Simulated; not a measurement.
# MnAu2: which magnetic order is lowest

A self-consistent run ends on one state, which hangs on the start. Several orders of MnAu2 are therefore started and their energies compared.

Calculated with an electronic-structure code; PBE; plane-wave spin-polarised DFT, collinear, PAW, self-consistent single point; PAW set soft_1.

## 1. Starting point

It takes space group I4/mmm (No. 139, tetragonal). Conventional cell: a = 3.388 Å, b = 3.388 Å, c = 8.755 Å, α = 90.00°, β = 90.00°, γ = 90.00°. Mn has 10 Au at 2.78 to 2.97 Å nearest. Nearest to Au lie 5 Mn at 2.78 to 2.97 Å and 5 Au at 2.81 to 2.86 Å. Farther neighbours are not listed.

## 2. Order 1, typed as ferro +

The density is converged from the given moments; the state reached depends on that start.

All moments start parallel, the simplest order.

input.yaml reads:

```yaml
crystal:
  lattice:
    - [-1.6941179184, 1.6941179184, 4.3776572986]
    - [1.6941179184, -1.6941179184, 4.3776572986]
    - [1.6941179184, 1.6941179184, -4.3776572986]
  atoms:
    - { symbol: Mn, position: [0.0, 0.0, 0.0], spin: 3.5 }
    - { symbol: Au, position: [0.66032778, 0.66032778, 0.0] }
    - { symbol: Au, position: [0.33967222, 0.33967222, 0.0] }
magnetization:
  spin_polarized: true
kpoints:
  mp_grid: { grid: [12, 12, 12] }
hamiltonian:
  xc: pbe
  pseudopotentials: { kind: paw, paw: { folder: soft_1 } }
scf:
  occupations: { method: fermi_dirac, width: 0.05 }
  lower_state_search: "off"
checkpoint:
  write: ground.run
  compress: false
  write_wavefunctions: false
  write_every: 100000
```

Run with:

```sh
$ dft run input.yaml --threads 4 --pin off --max-ram 8192MiB --backend cpu --events-out ev --progress --plain --runs-dir out
```

Numbers of over 12 decimals in the logs are rounded to 6 here.

The log of the run:

```text
basis.fft_grid_basis auto: the FFT boxes are laid along the combinations [[1, 0, 1], [0, 1, 1], [0, 0, 1]] of the cell's own vectors, 3.388, 3.388 and 4.990 Å long. The dense box has 24×24×36 points. Along the cell's own vectors, as sized, it would have 36×36×36, 2.25 times as many. Of the 16 symmetry operations that the crystal satisfies within crystal.symmetry.tolerance (time reversal apart; of a slab, those that k [...]
Engine: dft, x86_64-unknown-linux-gnu
Pseudopotentials: kind: paw
Pseudopotential: Mn, paw, valence charge 15, recommended cutoff 420 eV (normal), soft_1/Mn.paw
Pseudopotential: Au, paw, valence charge 19, recommended cutoff 420 eV (normal), soft_1/Au.paw
Functional definition: PBE
  parameter kappa = 0.804
  parameter beta = 0.066725
  exchange = pbe_x(kappa = kappa, mu = beta*pi^2/3)
  correlation = pbe_c(beta = beta)
Crystal: 3 atoms, lattice volume = 50.256 Å³
Basis set: ecut = 420 eV, 991 PW (Γ), FFT grids on a1+a3, a2+a3, a3
Bands: 34, of which v1, the nominal top of the filled ones, is band 27 counted from 1 (26 counted from 0)
Symmetry: 16 space group operations
Space group: I4/mmm (ITA 139), of the structure as read, at distance tolerance 3.7e-5 Å
Magnetic group: BNS 139.531 (UNI 1191), of the structure as read, at distance tolerance 3.7e-5 Å
k-points: 163 of 1728
Non-local potential: Mn, projectors of the file, l = 0: 3, l = 1: 2, l = 2: 3, l = 3: 1
Non-local potential: Au, projectors of the file, l = 0: 3, l = 1: 2, l = 2: 2, l = 3: 1
PAW form: soft (Blöchl's): semilocal exchange-correlation on the pseudo side does not see the compensation charge
PAW one-centre angular grid: Mn, 590 points (default); XC on 64 Gauss nodes
PAW one-centre angular grid: Au, 590 points (default); XC on 64 Gauss nodes
Initial density: superposition of atomic densities (chi_scale 0.1, normalization cell, long waves kept (reshape's long-wave potential 0.00 eV rms))
Starting moments: Σ|m| = 3.5 μB on 1 of 3 sites
Initial wavefunctions: pseudopotential atomic-orbital guess
Functional: x = pbe(κ = 0.804, μ = 0.219515), c = pbe(β = 0.066725)
SCF iter   1: F=—  HF=-30217.838624 eV  |F-HF|=—  |Δ(HF+E_count)|=         —  Δρ=4.25e-1 (↑1.75e-1 ↓4.25e-1)  dr2=2.43e2  dr2_m=1.01e1  M=0.460 μB ∫|m|=0.549 μB  β_m=0.30  ethr=3.10e-3  ⟨swp⟩=5.4  Hψ=37809  notcnv=0
preconditioner: auto → Kerker (q_TF=auto, 2.753 Å⁻¹)  [metal: Δε(μ)=0.004 eV  Ē_g=8.404 eV  σ=0.050 eV  W_gap=0.02  n_scr=14 (ndim 8)  ℏωp=28.2 eV  f_vac=0.000  D(μ)=4.70/eV (n_scr^D=60)]
spin=Collinear: Kerker preconditioning applied to the charge; magnetization (m = ρ↑ − ρ↓) channel mixes plain (no charge-response kernel on spin).
SCF iter   2: F=—  HF=-30206.293850 eV  |F-HF|=—  |Δ(HF+E_count)|=    1.15e1  Δρ=1.53e-1 (↑1.53e-1 ↓1.09e-1)  dr2=2.50e1  dr2_m=2.59e-1  M=3.450 μB ∫|m|=3.509 μB  β_m=0.30  ethr=3.10e-3  ⟨swp⟩=4.0  Hψ=28126  notcnv=0  defer=392
SCF iter   3: F=—  HF=-30201.950032 eV  |F-HF|=—  |Δ(HF+E_count)|=    4.34e0  Δρ=6.47e-2 (↑2.45e-2 ↓6.47e-2)  dr2=2.23e0  dr2_m=3.26e-1  M=3.830 μB ∫|m|=3.984 μB  β_m=0.30  ethr=3.10e-3  ⟨swp⟩=3.1  Hψ=25384  notcnv=0  defer=513
SCF iter   4: F=—  HF=-30201.662032 eV  |F-HF|=—  |Δ(HF+E_count)|=   2.88e-1  Δρ=4.93e-2 (↑4.93e-2 ↓1.54e-2)  dr2=1.64e0  dr2_m=3.75e-1  M=3.811 μB ∫|m|=3.992 μB  β_m=0.30  ethr=3.10e-3  ⟨swp⟩=2.6  Hψ=24161  notcnv=0  defer=470
SCF iter   5: F=—  HF=-30201.591941 eV  |F-HF|=—  |Δ(HF+E_count)|=   7.01e-2  Δρ=4.27e-2 (↑1.16e-2 ↓4.27e-2)  dr2=7.17e-1  dr2_m=2.76e-1  M=3.957 μB ∫|m|=4.155 μB  β_m=0.30  ethr=3.09e-3  ⟨swp⟩=2.7  Hψ=17096  notcnv=0  defer=481
SCF iter   6: F=—  HF=-30201.605786 eV  |F-HF|=—  |Δ(HF+E_count)|=   1.38e-2  Δρ=3.34e-2 (↑1.06e-2 ↓3.34e-2)  dr2=5.14e-1  dr2_m=1.90e-1  M=3.983 μB ∫|m|=4.202 μB  β_m=0.30  ethr=1.35e-3  ⟨swp⟩=2.0  Hψ=15526  notcnv=0  defer=490
SCF iter   7: F=—  HF=-30201.550804 eV  |F-HF|=—  |Δ(HF+E_count)|=   5.50e-2  Δρ=1.68e-2 (↑1.67e-2 ↓1.68e-2)  dr2=2.24e-3  dr2_m=1.28e-1  M=3.987 μB ∫|m|=4.224 μB  β_m=0.30  ethr=9.70e-4  ⟨swp⟩=2.1  Hψ=13326  notcnv=0  defer=493
Mixer restart at iter 7: flushing history
spin-set hold released at iteration 7 (the charge has settled, or the pull on large starting moments outlasts its swing): the magnetisation degrees of freedom join the quasi-Newton model from the next iteration; the mixer history was flushed
SCF iter   8: F=—  HF=-30201.564392 eV  |F-HF|=—  |Δ(HF+E_count)|=   1.36e-2  Δρ=1.30e-2 (↑1.30e-2 ↓1.27e-2)  dr2=1.33e-3  dr2_m=7.52e-2  M=3.997 μB ∫|m|=4.246 μB  β_m=0.65  ethr=4.24e-6  ⟨swp⟩=2.1  Hψ=18856  notcnv=0  defer=476
SCF iter   9: F=—  HF=-30201.583116 eV  |F-HF|=—  |Δ(HF+E_count)|=   1.87e-2  Δρ=8.15e-4 (↑8.15e-4 ↓5.48e-4)  dr2=1.04e-3  dr2_m=4.71e-5  M=4.025 μB ∫|m|=4.317 μB  β_m=0.67  ethr=2.52e-6  ⟨swp⟩=2.3  Hψ=21360  notcnv=0  defer=476
SCF iter  10: F=—  HF=-30201.583016 eV  |F-HF|=—  |Δ(HF+E_count)|=   9.98e-5  Δρ=6.01e-4 (↑6.01e-4 ↓3.71e-4)  dr2=2.99e-4  dr2_m=1.09e-5  M=4.024 μB ∫|m|=4.316 μB  β_m=0.62  ethr=1.95e-6  ⟨swp⟩=2.0  Hψ=17313  notcnv=0  defer=476
SCF iter  11: F=—  HF=-30201.582968 eV  |F-HF|=—  |Δ(HF+E_count)|=   4.78e-5  Δρ=1.28e-4 (↑1.20e-4 ↓1.28e-4)  dr2=2.04e-5  dr2_m=1.05e-6  M=4.024 μB ∫|m|=4.317 μB  β_m=0.72  ethr=5.64e-7  ⟨swp⟩=2.0  Hψ=15506  notcnv=0  defer=476
SCF iter  12: F=—  HF=-30201.582971 eV  |F-HF|=—  |Δ(HF+E_count)|=   2.09e-6  Δρ=6.81e-5 (↑6.81e-5 ↓5.70e-5)  dr2=6.17e-6  dr2_m=2.94e-7  M=4.024 μB ∫|m|=4.317 μB  β_m=0.84  ethr=3.85e-8  ⟨swp⟩=2.1  Hψ=18394  notcnv=0  defer=476
SCF iter  13: F=—  HF=-30201.582970 eV  |F-HF|=—  |Δ(HF+E_count)|=   2.05e-7  Δρ=1.61e-5 (↑1.41e-5 ↓1.61e-5)  dr2=5.88e-7  dr2_m=5.49e-9  M=4.024 μB ∫|m|=4.317 μB  β_m=0.91  ethr=1.16e-8  ⟨swp⟩=2.0  Hψ=15430  notcnv=0  defer=476
iter 14 met the thresholds in force, and the SCF goes on: an eigenvalue changes by 1.42 meV, over its tolerance of 0.50 meV (output.eigenvalues, Limitations)
SCF iter  14: F=-30201.582970 eV  HF=-30201.582970 eV  |F-HF|=6.15e-8  |Δ(HF+E_count)|=   2.13e-8  Δρ=6.64e-6 (↑6.64e-6 ↓6.05e-6)  dr2=7.96e-8  dr2_m=1.64e-10  M=4.024 μB ∫|m|=4.318 μB  β_m=0.95  ethr=1.89e-10  ⟨swp⟩=7.0  Hψ=36904  notcnv=0
SCF iter  15: F=-30201.582970 eV  HF=-30201.582970 eV  |F-HF|=2.11e-9  |Δ(HF+E_count)|=   9.65e-9  Δρ=1.09e-6 (↑1.09e-6 ↓6.77e-7)  dr2=2.16e-9  dr2_m=5.38e-11  M=4.024 μB ∫|m|=4.317 μB  ethr=1.50e-10  ⟨swp⟩=1.0  Hψ=23765  notcnv=0
SCF 1 converged in 15 iterations: F = -30201.582970 eV  dr2 = 2.16e-9
  greatest PAW one-centre occupation: 1.000 electrons in one spin orbital (limit 2), on the Au atom at site 2 (counted from 0), in its partial waves of l = 0
SCF converged after 15 iterations
an eigenvalue changed by more than its tolerance at an iteration that met the thresholds in force, so the SCF went on 1 time: the last check found none over its tolerance
Magnetization: 4.0238 μB (28.5119 up, 24.4881 down)
Absolute magnetization: 4.3211 μB (∫|ρ↑−ρ↓|, with the PAW one-centre terms)
Spin contamination: 0.1897 ħ² per cell (⟨S²⟩ above its minimum at these occupations)
Per-site moments (μB) at R_I (Å): [(3.891306, 1.145421), (0.052159, 1.145421), (0.052159, 1.145421)]
Free energy (F): -30201.582970 eV
Harris-Foulkes:  -30201.582970 eV  (|F-HF|=2.11e-9)
Internal energy: -30201.576352 eV  (E = F + TS)
E sigma→0 (E₀):  -30201.579661 eV
Entropy (-TS):   -0.006618 eV (-2.206 meV/atom)
Fermi energy:    18.279015 eV
--- Per-component energies (eV) ---
  E_band       = -703.512389
  E_kinetic    = 1468.555173
  E_local      = -5667.807359  (includes V_loc(G=0)·N_el)
  E_nonlocal   = 657.534319
  E_hartree    = 2322.083037
  E_xc         = -538.754097
  E_vxc        = -661.126876  (∫ρ·V_xc dr)
  E_paw        = -20792.365708  (= ΣΔE_a)
  E_vpaw       = -1144.836570  (= ΣTr[D̂ρ^β])
  E_aug_tail   = 0.003407  (compensation charges beyond the density's cutoff)
  E_ewald      = -7650.825126
  E_smearing   = -0.006618  (= −TS)
  E_closure    = -0.000000  (closes the sum)
  Σ components = -30201.582970   (vs F -30201.582970, Δ=0.00e0)
```

Run time: 7 s. Hardware: 4 threads of AMD EPYC 9R14 (Zen 4), shared host; peak memory 0.66 GiB.

Site moment by atom:

```csv
atom,site moment (μB)
Mn1,3.89
Au2,0.05
Au3,0.05
```

The run ends ferromagnetic, with moments up to 3.89 μB.

## 3. Run 2 (antiferro q=(1/2,1/2,1/2) +−)

Wavevectors q are in fractions of the reciprocal vectors of the first cell as typed.

Opposed moments come next; the k mesh has the same density, so that energies compare.

The cell is doubled to 6 atoms to hold this order.

input.yaml, the sections that differ from step 2:

```yaml
crystal:
  lattice:
    - [-3.3882358368, 3.3882358368, 8.7553145972]
    - [0.0, 0.0, 8.7553145972]
    - [0.0, 3.3882358368, 0.0]
  atoms:
    - { symbol: Mn, position: [0.0, 0.0, 0.0], spin: 3.5 }
    - { symbol: Mn, position: [0.5, 0.0, 0.0], spin: -3.5 }
    - { symbol: Au, position: [0.0, 0.66032778, 0.0] }
    - { symbol: Au, position: [0.5, 0.66032778, 0.0] }
    - { symbol: Au, position: [0.0, 0.33967222, 0.0] }
    - { symbol: Au, position: [0.5, 0.33967222, 0.0] }
kpoints:
  mp_grid: { grid: [6, 12, 12] }
# magnetization, hamiltonian, scf, checkpoint: as in step 2
```

The log of the run:

```text
[...]
Crystal: 6 atoms, lattice volume = 100.512 Å³
Basis set: ecut = 420 eV, 1969 PW (Γ), FFT grids on a1−a2−a3, a2, a3
Bands: 68, of which v1, the nominal top of the filled ones, is band 53 counted from 1 (52 counted from 0)
[... 1 set-up line as in the run before ...]
[...]
k-points: 100 of 864
[...]
Starting moments: Σ|m| = 7 μB on 2 of 6 sites
Starting magnetic order: antiferromagnet; a translation exchanges its spin sublattices: spin-degenerate at every k-point
[...]
SCF iter   1: F=—  HF=-60435.677782 eV  |F-HF|=—  |Δ(HF+E_count)|=         —  Δρ=3.25e-1 (↑3.25e-1 ↓3.25e-1)  dr2=4.85e2  dr2_m=2.02e1  M=0.000 μB ∫|m|=1.125 μB  β_m=0.30  ethr=3.10e-3  ⟨swp⟩=4.7  Hψ=21316  notcnv=0  defer=119
[...]
SCF iter  13: F=-60402.992993 eV  HF=-60402.992993 eV  |F-HF|=2.13e-8  |Δ(HF+E_count)|=   2.40e-8  Δρ=2.74e-6 (↑2.74e-6 ↓2.74e-6)  dr2=2.98e-8  dr2_m=2.62e-9  M=0.000 μB ∫|m|=8.770 μB  ethr=9.43e-11  ⟨swp⟩=2.4  Hψ=12361  notcnv=0
SCF 1 converged in 13 iterations: F = -60402.992993 eV  dr2 = 2.98e-8
[...]
SCF converged after 13 iterations
Magnetization: 0.0000 μB (53.0000 up, 53.0000 down)
Absolute magnetization: 8.7757 μB (∫|ρ↑−ρ↓|, with the PAW one-centre terms)
[...]
Per-site moments (μB) at R_I (Å): [(3.970572, 1.145421), (-3.970572, 1.145421), (-0.055648, 1.145421), (0.055648, 1.145421), (-0.055648, 1.145421), (0.055648, 1.145421)]
Free energy (F): -60402.992993 eV
[...]
Internal energy: -60402.972749 eV  (E = F + TS)
E sigma→0 (E₀):  -60402.982871 eV
Entropy (-TS):   -0.020245 eV (-3.374 meV/atom)
Fermi energy:    18.411682 eV
[...]
```

The job ended after 6.5 s (4 threads; peak memory 1 GiB; 24 s of CPU time).

Site moment by atom:

```csv
atom,site moment (μB)
Mn1,3.97
Mn2,-3.97
Au3,-0.06
Au4,0.06
Au5,-0.06
Au6,0.06
```

The run ends antiferromagnetic, with moments up to 3.97 μB, 28.8 meV an atom above the first run in free energy.

## 4. Start 3: antiferro q=(0,1/2,0) +−

The density is converged from the given moments; the state reached depends on that start.

This order needs a doubled cell of 6 atoms.

This run holds the same structure in another cell (a 9.981 → 4.990 Å, b 8.755 → 9.981 Å, c 3.388 → 4.990 Å, α 90.0 → 140.3°, β 70.2 → 140.3°, γ 28.7 → 57.4°).

input.yaml, the sections that differ from step 3:

```yaml
crystal:
  lattice:
    - [-1.6941179184, 1.6941179184, 4.3776572986]
    - [3.3882358368, -3.3882358368, 8.7553145972]
    - [1.6941179184, 1.6941179184, -4.3776572986]
  atoms:
    - { symbol: Mn, position: [0.0, 0.0, 0.0], spin: 3.5 }
    - { symbol: Mn, position: [0.0, 0.5, 0.0], spin: -3.5 }
    - { symbol: Au, position: [0.66032778, 0.33016389, 0.0] }
    - { symbol: Au, position: [0.66032778, 0.83016389, 0.0] }
    - { symbol: Au, position: [0.33967222, 0.16983611, 0.0] }
    - { symbol: Au, position: [0.33967222, 0.66983611, 0.0] }
kpoints:
  mp_grid: { grid: [12, 6, 12] }
# magnetization, hamiltonian, scf, checkpoint: as in step 3
```

The log of the run:

```text
[...]
Crystal: 6 atoms, lattice volume = 100.512 Å³
Basis set: ecut = 420 eV, 1975 PW (Γ), FFT grids on a1+a3, a2+2a3, a3
Bands: 68, of which v1, the nominal top of the filled ones, is band 53 counted from 1 (52 counted from 0)
Symmetry: 4 space group operations
[...]
k-points: 242 of 864
[...]
Starting moments: Σ|m| = 7 μB on 2 of 6 sites
[...]
Per-site moments (μB) at R_I (Å): [(3.934657, 1.145421), (-3.934657, 1.145421), (-0.018667, 1.145421), (0.018667, 1.145421), (0.018667, 1.145421), (-0.018667, 1.145421)]
Free energy (F): -60402.886892 eV
[...]
Internal energy: -60402.856937 eV  (E = F + TS)
E sigma→0 (E₀):  -60402.871914 eV
Entropy (-TS):   -0.029955 eV (-4.993 meV/atom)
Fermi energy:    18.409410 eV
[...]
[key lines of the parts left out:]
SCF converged after 13 iterations
Magnetization: 0.0000 μB (53.0000 up, 53.0000 down)
```

Wall time 16 s (4 threads); peak memory 1.8 GiB.

Site moment by atom:

```csv
atom,site moment (μB)
Mn1,3.93
Mn2,-3.93
Au3,-0.02
Au4,0.02
Au5,0.02
Au6,-0.02
```

The run ends antiferromagnetic, with moments up to 3.93 μB, 46.5 meV an atom above the first run in free energy.

## 5. Run 4 (antiferro q=(0,0,1/2) +−)

This order needs a doubled cell of 6 atoms.

This run holds the same structure in another cell (b 9.981 → 4.990 Å, c 4.990 → 9.981 Å).

input.yaml, the sections that differ from step 4:

```yaml
crystal:
  lattice:
    - [-1.6941179184, 1.6941179184, 4.3776572986]
    - [1.6941179184, -1.6941179184, 4.3776572986]
    - [3.3882358368, 3.3882358368, -8.7553145972]
  atoms:
    - { symbol: Mn, position: [0.0, 0.0, 0.0], spin: 3.5 }
    - { symbol: Mn, position: [0.0, 0.0, 0.5], spin: -3.5 }
    - { symbol: Au, position: [0.66032778, 0.66032778, 0.0] }
    - { symbol: Au, position: [0.66032778, 0.66032778, 0.5] }
    - { symbol: Au, position: [0.33967222, 0.33967222, 0.0] }
    - { symbol: Au, position: [0.33967222, 0.33967222, 0.5] }
kpoints:
  mp_grid: { grid: [12, 12, 6] }
# magnetization, hamiltonian, scf, checkpoint: as in step 4
```

The log of the run:

```text
[...]
Crystal: 6 atoms, lattice volume = 100.512 Å³
Basis set: ecut = 420 eV, 1963 PW (Γ), FFT grids on a1+a2+a3, a2, −a1+a2
Bands: 68, of which v1, the nominal top of the filled ones, is band 53 counted from 1 (52 counted from 0)
Symmetry: 8 space group operations
[...]
k-points: 154 of 864
[...]
Starting moments: Σ|m| = 7 μB on 2 of 6 sites
[...]
Per-site moments (μB) at R_I (Å): [(3.948079, 1.145421), (-3.948079, 1.145421), (-0.00152715, 1.145421), (0.00152715, 1.145421), (-0.00152715, 1.145421), (0.00152715, 1.145421)]
Free energy (F): -60402.827010 eV
[...]
Internal energy: -60402.797802 eV  (E = F + TS)
E sigma→0 (E₀):  -60402.812406 eV
Entropy (-TS):   -0.029208 eV (-4.868 meV/atom)
Fermi energy:    18.336794 eV
[...]
[key lines of the parts left out:]
SCF converged after 12 iterations
Magnetization: 0.0000 μB (53.0000 up, 53.0000 down)
```

Wall time 9.7 s (4 threads); peak memory 1.3 GiB; 37 s of CPU time.

The run ends antiferromagnetic, with moments up to 3.95 μB, 56.5 meV an atom above the first run in free energy.

## 6. Energies of the orders

Lowest of the starts tried; no proof of the ground state. Ranking, by row:

```csv
typed order,final state,order kept,energy over the lowest (meV an atom),energy (meV a magnetic atom),largest moment (μB),net moment (μB a cell),atoms
ferro +,ferromagnetic,yes,0,0,3.891,4.024,3
"antiferro q=(1/2,1/2,1/2) +-",antiferromagnetic,yes,28.82,86.47,3.971,0,6
"antiferro q=(0,1/2,0) +-",antiferromagnetic,yes,46.51,139.5,3.935,0,6
"antiferro q=(0,0,1/2) +-",antiferromagnetic,yes,56.49,169.5,3.948,0,6
```

## 7. Against a Heisenberg model

Couplings from a run on the lowest state (constrained moments), the nearest shells, then any above a tenth of the largest J:

```csv
pair,distance (Å),mean J (meV),range within the shell (meV)
Mn–Mn,3.39,10.3,0
Mn–Mn,4.79,2.43,0
Mn–Mn,4.99,5.54,0
Mn–Mn,6.78,-0.573,0
Mn–Mn,6.92,0.666,0
Mn–Mn,7.58,-0.128,0
Mn–Mn,8.42,-1.63,0
Mn–Mn,8.76,-1.48,0
```

With E = −Σ J e·e over ordered pairs, summed pair by pair out to 11.07 Å, the orders cost (meV a magnetic atom):

```csv
typed order,self-consistent,from the couplings
ferro +,0.0,0.0
"antiferro q=(1/2,1/2,1/2) +-",86.5,85.2
"antiferro q=(0,1/2,0) +-",139.5,102.7
"antiferro q=(0,0,1/2) +-",169.5,126.9
```

## 8. Results

* lowest state found: ferromagnetic (typed ferro +)
* largest site moment in that state: 3.89 μB
* net moment a cell in that state: 4.02 μB
* next state: antiferromagnetic, 86.5 meV a magnetic atom higher

Of the runs that finished, the ferromagnetic state from the start «ferro +» lies lowest, with moments up to 3.89 μB, 86 meV a magnetic atom below the next, an antiferromagnetic state. The moments on Mn change by no more than 2 % between the orders, so they keep their size. The couplings rank the orders as the self-consistent runs do; the largest miss is 42.6 meV, on an order at 169 meV.

What this leaves open: Only free energies at a smearing of 0.05 eV are compared; with states at the Fermi level the differences shift at zero width. Only 4 distinct end states were reached, which is no proof of the ground state: further patterns and wavevectors are not in the ranking. The cell is a computed entry of a database, at its computed volume; whether it is the phase that this substance takes at low temperature was not checked, so the results belong to this structure alone. The program's own search for lower states was off in the run that this rests on.

[Logs and program files are shortened in this print: banners, set-up blocks, solver, clock and traceback lines can be left out without a mark of their own.]

[Logs are printed without paths, hosts, clocks, repeated set-up lines and the standing remarks that a program may print on its own settings, such as how far it seeks lower states.]

[Hosts, paths, dates, database ids (printed as entryN), source tags and the programs' standing remarks are cut or masked in the printed files.]

[Where a cell is said to come from a database of computed structures, the database is the Materials Project.]
